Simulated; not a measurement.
Rows from a G0W0 calculation on B2O3 (P3_121) (G0W0 on LDA, plane waves, PAW; 6×6×2 mesh, 346 empty bands, screening to 108 eV, hard PAW files), in eV. Spin-orbit coupling is left out.

```tsv
row	k	band	start	Σx	Σc at the solution	Vxc
A	(0.167, 0.333, -0.500)	c2	9.943	-8.086	-4.533	-14.530
B	(0.000, 0.000, -0.500)	v1	2.133	-26.542	4.531	-20.732
C	(0.167, 0.333, -0.500)	v2	2.268	-26.746	4.499	-21.012
D	(0.000, 0.000, -0.500)	c1	8.685	-7.845	-4.241	-13.859
E	(0.167, 0.333, -0.500)	v1	2.361	-27.004	4.535	-21.242
F	(0.167, 0.333, -0.500)	c1	9.180	-7.307	-4.474	-13.601
```

Question: Work out each quasiparticle level and how far it moved.

The quasiparticle equation reads E = start + Σx + Σc(E) − Vxc.

```tsv
row	E (eV)	shift (eV)
A	11.855	+1.912
B	0.854	−1.279
C	1.033	−1.236
D	10.458	+1.773
E	1.134	−1.227
F	11.000	+1.820
```

The gap over the computed points goes from 6.32 eV to 9.32 eV.

Limits: not at the basis limit; coarse k mesh.

Cost of the run (G0W0, LDA, B2O3, 15 atoms, k-mesh 6×6×2, cutoff 930 eV, 346 empty bands, screening cutoff 108 eV, contour deformation): 81 s of wall time on 1 × NVIDIA H100 80GB HBM3 (shared by up to 6 runs) with 3 threads of AMD EPYC 7R13 (Zen 3), shared host.

[Paths, hosts, dates, memory and timing lines, banners, echoed tables and standing remarks are left out of the program output.]

[Logs are printed without paths, hosts, clocks, repeated set-up lines and the standing remarks that a program may print on its own settings, such as how far it seeks lower states.]

[Runs of the session that timed out or met a known fault of the program may be left out.]

[Cells called generated may have been cut or substituted from an entry of the Crystallography Open Database or the Materials Project.]

[Hosts, paths, dates, database ids (printed as entryN), source tags and the programs' standing remarks are cut or masked in the printed files.]
